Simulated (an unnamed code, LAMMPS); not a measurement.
# Relaxing Li+ BF4- in dimethyl sulfoxide, from a frame at 350 K (142 atoms)

Wanted: the relaxed structure of Li+ BF4- in dimethyl sulfoxide, from a frame at 350 K (142 atoms) and its electronic structure.

Calculated with the unnamed code; Kohn-Sham DFT, LDA, PAW (set soft_2), plane waves.

**1. Set-up**

The cell holds 142 atoms: 26 C, 13 S, 13 O, 78 H, 2 B, 8 F and 2 Li. Its edges and angles: a = 11.949 Å, b = 11.949 Å, c = 11.949 Å, α = 90.0°, β = 90.0°, γ = 90.0°. 13 dimethyl sulfoxide, 2 Li+, 2 BF4- placed at random, at 1.17 g/cm³; overlaps pushed apart, then 10 ps at 550 K with stiff harmonic cages for PF6 and BF4 with UFF radii; Joung-Cheatham ions (J. Phys. Chem. B 112, 9020 (2008)); MMFF94 bonds, angles, torsions, charges and radii (Halgren, J. Comput. Chem. 17, 490 (1996)) in harmonic and 12-6 forms; charges of ions scaled by 0.8. Snapshot after 30 ps at 350 K and fixed volume.

Limits known from the start: The network of contacts between molecules at the start is that of the classical potential that made the cell. The functional has no dispersion term, which matters for the binding between molecules or layers, where LDA binds through overlap of densities alone. The density was typed from a rule of thumb and may lie off the real one at this temperature. Sampling is at Γ alone, for a cell whose shortest periodic width is 12 Å.

**2. Making the structure**

A classical potential supplies the starting structure, since it reaches far longer times than DFT.

This step: classical MD, stiff harmonic cages for PF6 and BF4 with UFF radii; Joung-Cheatham ions (J. Phys. Chem. B 112, 9020 (2008)); MMFF94 bonds, angles, torsions, charges and radii (Halgren, J. Comput. Chem. 17, 490 (1996)) in harmonic and 12-6 forms; charges of ions scaled by 0.8 (LAMMPS 22 Jul 2025 - Update 4).

Input file in.lmp:

```
# Li+ BF4- in dimethyl sulfoxide
units real
atom_style full
boundary p p p
bond_style harmonic
angle_style harmonic
dihedral_style opls
improper_style harmonic
special_bonds lj 0 0 0.5 coul 0 0 0.75
read_data data.lmp
neigh_modify delay 0 every 1 check yes one 4000
comm_modify cutoff 12.0
timestep 0.5
thermo_style custom step time temp pe press density
thermo_modify norm yes
# push overlapping molecules apart
pair_style soft 2.6
pair_coeff * * 0.0
variable a equal ramp(1,60)
fix ad all adapt 1 pair soft a * * v_a
velocity all create 550 586813 mom yes dist gaussian
fix lim all nve/limit 0.03
fix lan all langevin 550 550 50 586814 zero yes
thermo 1000
run 3000 post no
unfix ad
pair_style lj/cut/coul/long 9.0
pair_modify mix arithmetic tail yes
pair_coeff 1 1 0.0678 3.3680   # C
pair_coeff 2 2 0.2681 3.6400   # S
pair_coeff 3 3 0.0763 2.9870   # O
pair_coeff 4 4 0.0216 2.5400   # H
pair_coeff 5 5 0.1800 3.6375   # B
pair_coeff 6 6 0.0500 2.9970   # F
# [... 19 lines left out ...]
compute msd all msd com yes
thermo 7500
fix md all nvt temp 350 350 100
run 30000 post no
print "== T350: mean square displacement over the hold $(c_msd[4]:%.2f) A^2"
unfix md
uncompute msd
write_dump all custom T350.dump id type xs ys zs modify sort id
```

Command:

```bash
> lmp -in in.lmp -log none -nocite
```

Log:

```text
LAMMPS (22 Jul 2025 - Update 4)
Reading data file ...
  orthogonal box = (0 0 0) to (11.94921 11.94921 11.94921)
  142 atoms
  orthogonal box = (0 0 0) to (11.94921 11.94921 11.94921)
  137 bonds
  195 angles
  156 dihedrals
WARNING: Bond/angle/dihedral extent > half of periodic box length
   Step          Time           Temp          PotEng         Press         Density
         0   0              550            0.2213144      9496.6056      1.1709986
      1000   500            523.68594      1.3952966      11264.995      1.1709986
      2000   1000           551.43516      1.4898368      12136.641      1.1709986
      3000   1500           495.99861      1.3330143      23507.152      1.1709986
WARNING: Bond/angle/dihedral extent > half of periodic box length
PPPM initialization ...
  G vector (1/distance) = 0.28017525
  grid = 6 6 6
  estimated relative force accuracy = 2.6804094e-05
WARNING: Bond/angle/dihedral extent > half of periodic box length
   Step          Time           Temp          PotEng         Press         Density
      3000   1500           495.99861      0.94604589     42554.035      1.1709986
[... 17 lines left out ...]
WARNING: Bond/angle/dihedral extent > half of periodic box length
   Step          Time           Temp          PotEng         Press         Density
      2000   1000           559.27468     -1.7000445     -3344.1904      1.1709986
[... 5 lines left out ...]
WARNING: Bond/angle/dihedral extent > half of periodic box length
WARNING: Bond/angle/dihedral extent > half of periodic box length
   Step          Time           Temp          PotEng         Press         Density
[... 4 lines left out ...]
WARNING: Bond/angle/dihedral extent > half of periodic box length
WARNING: Bond/angle/dihedral extent > half of periodic box length
   Step          Time           Temp          PotEng         Press         Density
[... 2 lines left out ...]
     30000   29000          323.05316     -2.0898345      10884.424      1.1709986
     37500   36500          363.41177     -2.0573158      4050.8099      1.1709986
     45000   44000          329.82225     -2.1870195      2345.7261      1.1709986
     47000   46000          343.57378     -2.1715858     -4570.5137      1.1709986
WARNING: Bond/angle/dihedral extent > half of periodic box length
== T350: mean square displacement over the hold 12.26 A^2
```

The input also reads data.lmp (atoms, bonds and types; not printed here).

**3. Single point at the start**

The forces at the start show how far the geometry lies from a minimum of this functional.

Input file input.yaml:

```yaml
crystal:
  lattice:
    - [11.94921, 0.0, 0.0]
    - [0.0, 11.94921, 0.0]
    - [0.0, 0.0, 11.94921]
  atoms:
    - { symbol: C, position: [0.76833, 0.22517, 0.14248] }
    - { symbol: S, position: [0.7704, 0.25907, 0.99745] }
    - { symbol: C, position: [0.65765, 0.16531, 0.96212] }
    - { symbol: O, position: [0.87829, 0.21214, 0.94471] }
    - { symbol: H, position: [0.69278, 0.2586, 0.18025] }
    - { symbol: H, position: [0.77301, 0.13565, 0.15314] }
    - { symbol: H, position: [0.84876, 0.25447, 0.1872] }
    - { symbol: H, position: [0.58629, 0.17912, 0.01868] }
    - { symbol: H, position: [0.69608, 0.08107, 0.96564] }
    - { symbol: H, position: [0.63172, 0.18706, 0.88257] }
    - { symbol: C, position: [0.14387, 0.42679, 0.46745] }
    - { symbol: S, position: [0.18883, 0.36574, 0.59986] }
    - { symbol: C, position: [0.10161, 0.24377, 0.58741] }
    - { symbol: O, position: [0.13555, 0.42885, 0.6968] }
    - { symbol: H, position: [0.18621, 0.51091, 0.46506] }
    - { symbol: H, position: [0.16527, 0.37845, 0.3957] }
    - { symbol: H, position: [0.05196, 0.4426, 0.47329] }
    - { symbol: H, position: [0.01501, 0.26656, 0.55585] }
    - { symbol: H, position: [0.09522, 0.20056, 0.67253] }
    - { symbol: H, position: [0.13726, 0.18518, 0.52511] }
    - { symbol: C, position: [0.18252, 0.28218, 0.94245] }
    - { symbol: S, position: [0.22638, 0.25726, 0.0859] }
    - { symbol: C, position: [0.08509, 0.23404, 0.13244] }
    - { symbol: O, position: [0.27575, 0.36631, 0.12496] }
    - { symbol: H, position: [0.11448, 0.35165, 0.94116] }
    - { symbol: H, position: [0.26082, 0.30521, 0.90043] }
    - { symbol: H, position: [0.15151, 0.20538, 0.90536] }
    - { symbol: H, position: [0.05901, 0.14967, 0.11404] }
    - { symbol: H, position: [0.02117, 0.29202, 0.10159] }
    - { symbol: H, position: [0.08613, 0.25087, 0.22163] }
    - { symbol: C, position: [0.4308, 0.48354, 0.40747] }
    - { symbol: S, position: [0.5268, 0.39914, 0.32613] }
    [... 104 atom lines left out ...]
    - { symbol: F, position: [0.22994, 0.77882, 0.18188] }
    - { symbol: F, position: [0.3342, 0.61987, 0.13679] }
    - { symbol: F, position: [0.26162, 0.6344, 0.30473] }
    - { symbol: F, position: [0.39882, 0.76202, 0.26476] }
    - { symbol: Li, position: [0.40479, 0.46333, 0.09535] }
    - { symbol: Li, position: [0.77584, 0.71415, 0.85594] }
kpoints:
  mp_grid: { grid: [1, 1, 1] }
hamiltonian:
  xc: lda
scf:
  occupations: { method: fixed }
output:
  forces: true
  stress: true
  populations: true
  dos:
    method: { smearing: { sigma: 0.08 } }
    de: 0.1
    projected: { site_lists: { B: [B], C: [C], F: [F], H: [H], Li: [Li] } }
  eigenvalues: true
```

Command:

```bash
> dft run input.yaml --threads 4 --pin off --max-ram 8192MiB --backend cpu --events-out ev --progress --plain --runs-dir out
```

Log:

```text
Engine: dft, x86_64-unknown-linux-gnu
Pseudopotentials: kind: paw
Pseudopotential: C, paw, valence charge 4, recommended cutoff 420 eV (normal), C.paw
Pseudopotential: S, paw, valence charge 6, recommended cutoff 420 eV (normal), S.paw
Pseudopotential: O, paw, valence charge 6, recommended cutoff 420 eV (normal), O.paw
Pseudopotential: H, paw, valence charge 1, recommended cutoff 420 eV (normal), H.paw
Pseudopotential: B, paw, valence charge 3, recommended cutoff 420 eV (normal), B.paw
Pseudopotential: F, paw, valence charge 7, recommended cutoff 420 eV (normal), F.paw
Pseudopotential: Li, paw, valence charge 3, recommended cutoff 420 eV (normal), Li.paw
[... 3 lines on functional and potentials left out ...]
Crystal: 142 atoms, lattice volume = 1706.151 Å³
Basis set: ecut = 420 eV, 33371 PW (Γ)
Bands: 345, of which v1, the nominal top of the filled ones, is band 203 counted from 1 (202 counted from 0)
Symmetry: 1 space group operations
Space group: P1 (ITA 1), of the structure as read, at distance tolerance 1.2e-4 Å
k-points: 1
[... 20 lines on functional and potentials left out ...]
Initial density: superposition of atomic densities (neutral atoms: chi_scale 0, normalization atom), corrected by the library's trained network
Initial wavefunctions: pseudopotential atomic-orbital guess
Functional: x = slater, c = lda
SCF iter   1: F=—  HF=-33113.996867 eV  |F-HF|=—  |Δ(HF+E_count)|=         —  Δρ=1.00e-2  dr2=1.56e0  ethr=1.77e-3  ⟨swp⟩=5.0  Hψ=1255  notcnv=0  defer=138
preconditioner: auto → Resta (q_TF=auto, 2.148 Å⁻¹)  ε∞=2.7  [insulator: Δε(μ)=3.864 eV  Ē_g=13.132 eV  n_scr=256 (ndim 8)  ℏωp=17.1 eV  f_vac=0.227  ε∞_Penn≈2.7]
SCF iter   2: F=—  HF=-33113.546171 eV  |F-HF|=—  |Δ(HF+E_count)|=   4.51e-1  Δρ=4.73e-3  dr2=2.96e-1  ethr=3.84e-4  ⟨swp⟩=2.0  Hψ=607  notcnv=0  defer=133
SCF iter   3: F=—  HF=-33113.461037 eV  |F-HF|=—  |Δ(HF+E_count)|=   8.51e-2  Δρ=2.09e-3  dr2=9.56e-2  ethr=7.29e-5  ⟨swp⟩=2.0  Hψ=414  notcnv=0  defer=140
SCF iter   4: F=—  HF=-33113.437397 eV  |F-HF|=—  |Δ(HF+E_count)|=   2.36e-2  Δρ=7.44e-4  dr2=1.11e-2  ethr=2.35e-5  ⟨swp⟩=2.0  Hψ=402  notcnv=0  defer=140
SCF iter   5: F=—  HF=-33113.435702 eV  |F-HF|=—  |Δ(HF+E_count)|=   1.69e-3  Δρ=3.38e-4  dr2=2.31e-3  ethr=2.74e-6  ⟨swp⟩=2.0  Hψ=584  notcnv=0  defer=140
SCF iter   6: F=—  HF=-33113.435515 eV  |F-HF|=—  |Δ(HF+E_count)|=   1.88e-4  Δρ=9.98e-5  dr2=2.60e-4  ethr=5.69e-7  ⟨swp⟩=2.0  Hψ=412  notcnv=0  defer=138
SCF iter   7: F=—  HF=-33113.435541 eV  |F-HF|=—  |Δ(HF+E_count)|=   2.64e-5  Δρ=8.81e-5  dr2=1.26e-4  ethr=6.40e-8  ⟨swp⟩=2.0  Hψ=407  notcnv=0  defer=136
SCF iter   8: F=—  HF=-33113.435538 eV  |F-HF|=—  |Δ(HF+E_count)|=   3.42e-6  Δρ=2.05e-5  dr2=7.50e-6  ethr=3.09e-8  ⟨swp⟩=2.0  Hψ=405  notcnv=0  defer=132
SCF iter   9: F=—  HF=-33113.435662 eV  |F-HF|=—  |Δ(HF+E_count)|=   1.25e-4  Δρ=9.00e-6  dr2=1.40e-6  ethr=1.85e-9  ⟨swp⟩=2.0  Hψ=406  notcnv=0  defer=132
SCF iter  10: F=—  HF=-33113.435663 eV  |F-HF|=—  |Δ(HF+E_count)|=   5.58e-7  Δρ=4.53e-6  dr2=3.23e-7  ethr=3.45e-10  ⟨swp⟩=2.0  Hψ=413  notcnv=0  defer=132
SCF iter  11: F=-33113.435663 eV  HF=-33113.435663 eV  |F-HF|=2.09e-8  |Δ(HF+E_count)|=   1.02e-7  Δρ=1.43e-6  dr2=4.05e-8  ethr=2.46e-11  ⟨swp⟩=20.0  Hψ=2604  notcnv=0
SCF 1 converged in 11 iterations: F = -33113.435663 eV  dr2 = 4.05e-8
  greatest PAW one-centre occupation: 1.000 electrons in one spin orbital (limit 2), on the Li atom at site 141 (counted from 0), in its partial waves of l = 0
SCF converged after 11 iterations
Free energy (F): -33113.435663 eV
Harris-Foulkes:  -33113.435663 eV  (|F-HF|=2.09e-8)
Internal energy: -33113.435663 eV  (E = F + TS)
E sigma→0 (E₀):  -33113.435663 eV
Fermi energy:    -0.077353 eV
--- Per-component energies (eV) ---
  E_band       = -3313.711106
  E_kinetic    = 8881.497165
  E_local      = -29828.075160  (includes V_loc(G=0)·N_el)
  E_nonlocal   = 2461.546962
  E_hartree    = 11103.896119
  E_xc         = -4796.782088
  E_vxc        = -5661.353370  (∫ρ·V_xc dr)
  E_paw        = -13424.627981  (= ΣΔE_a)
  E_vpaw       = -1375.061737  (= ΣTr[D̂ρ^β])
  E_aug_tail   = -0.052217  (compensation charges beyond the density's cutoff)
  E_ewald      = -7516.721340
  E_core_change = 5.882875  (= ΣΔE_core)
  E_smearing   = -0.000000  (= −TS)
  E_closure    = 0.000000  (closes the sum)
  Σ components = -33113.435663   (vs F -33113.435663, Δ=0.00e0)
--- Forces (eV/Å), atoms counted from 1 ---
  atom   1  C      2.01156225     0.39105159     0.50002796
  atom   2  S      1.20629153    -0.16893113    -0.54520726
  atom   3  C      1.08875473    -0.37128339     2.03061018
  atom   4  O     -1.59352324     0.34384863     0.88519676
  atom   5  H     -0.33755603     0.30062143     0.27476111
  atom   6  H     -0.26720944    -0.89648527    -0.00205317
  atom   7  H     -1.32082738     0.07597078    -0.70689209
  atom   8  H      0.14723648    -0.08660647     0.19365249
  atom   9  H     -0.35488350     0.04383763     0.00489328
  atom  10  H     -0.64504009     0.37055476    -2.49865512
  atom  11  C     -0.42117836     1.97199552     1.75165583
  atom  12  S     -0.93854189    -0.36912971     0.46116244
  atom  13  C     -0.70908567    -0.59255705     0.34336957
  atom  14  O      0.45752794     0.00843805    -0.96018291
[...]
atom 141  Li     0.07219058    -0.34486389     0.67079875
  atom 142  Li     0.19748445    -0.33112117    -0.52012871
  max |Σ_I F_I| component: 3.06e-4 eV/Å
--- Stress (GPa, compression-positive) ---
       -1.986787       0.405518      -0.406537
        0.405518      -0.554476      -0.106895
       -0.406537      -0.106895      -0.697371
  P = ⅓ Tr σ = -1.0795 GPa (-10.795 kbar)
--- Band table (eV) ---
  k-point 0: bands = ["-43.2300", "-42.2895", "-24.5781", "-24.0144", [... 329 levels ...], "9.6498", "9.7209", "9.7810", "9.7899", "9.8252", "9.8807", "9.9249", "9.9454", "10.0158", "10.0411", "10.0708", "10.1387"]
--- Löwdin populations: 142 sites ---
  site symbol       q [e]
     0      C      4.6201
     1      S      4.8211
     2      C      4.6333
[...]
141     Li      2.3138
  spilling = 0.015523 (of n_electrons = 406.000000)
```

Run time: 15 s. Hardware: 4 threads of Intel Xeon Platinum 8488C (Sapphire Rapids), shared host; peak memory 2 GiB; 54 s of CPU time.

The column dr2 measures how far the density is from self-consistency, as an energy; F and HF (Harris–Foulkes) agree once it is small.

The run gave:

```
free energy                                      : -33113.4357 eV
free energy per atom                             : -233.1932 eV/atom
SCF cycles                                       : 11
pressure                                         : -1.08 GPa
r.m.s. force component                           : 0.8477 eV/Å
longest force                                    : 4.844 eV/Å
Fermi energy                                     : -0.07735 eV
gap (highest filled to lowest empty level) : 3.488 eV
spilling of the projection                       : 0.01552
```

The r.m.s. force component of 0.85 eV/Å and the pressure of -1.1 GPa set the starting point.

Neighbours are counted within 1.34 Å (H-C), 2.21 Å (C-S), 1.93 Å (O-S), 2.43 Å (O-Li), 1.72 Å (F-B), 2.46 Å (F-Li), cutoffs set anew for this text.

Length of the force by element and coordination:

```csv
element,coordination,atoms,mean length of the force (eV/Å),spread,least,most
B,all,2,0.998,0.091,0.907,1.09
C,all,26,1.83,0.807,0.611,3.71
F,all,8,1.15,0.647,0.420,2.4
F,1,7,1.17,0.689,0.420,2.4
F,2,1,0.992,0,0.992,0.992
H,all,78,0.925,0.579,0.0808,2.72
Li,all,2,0.703,0.0551,0.647,0.758
O,all,13,1.12,0.696,0.239,2.89
O,1,6,1.06,0.511,0.239,1.85
O,2,7,1.18,0.818,0.484,2.89
S,all,13,2.11,0.953,1.11,4.84
```

(Part 1 of 3 ends here.)

[Logs are printed without paths, hosts, clocks, repeated set-up lines and the standing remarks that a program may print on its own settings, such as how far it seeks lower states.]

[Hosts, paths, dates, database ids (printed as entryN), source tags and the programs' standing remarks are cut or masked in the printed files.]

[The MMFF94 radii named for the starting cell were scaled by 0.96; in molecules described by MMFF94, hydrogen bound to N, O or S took a small fixed 12-6 site in their place.]
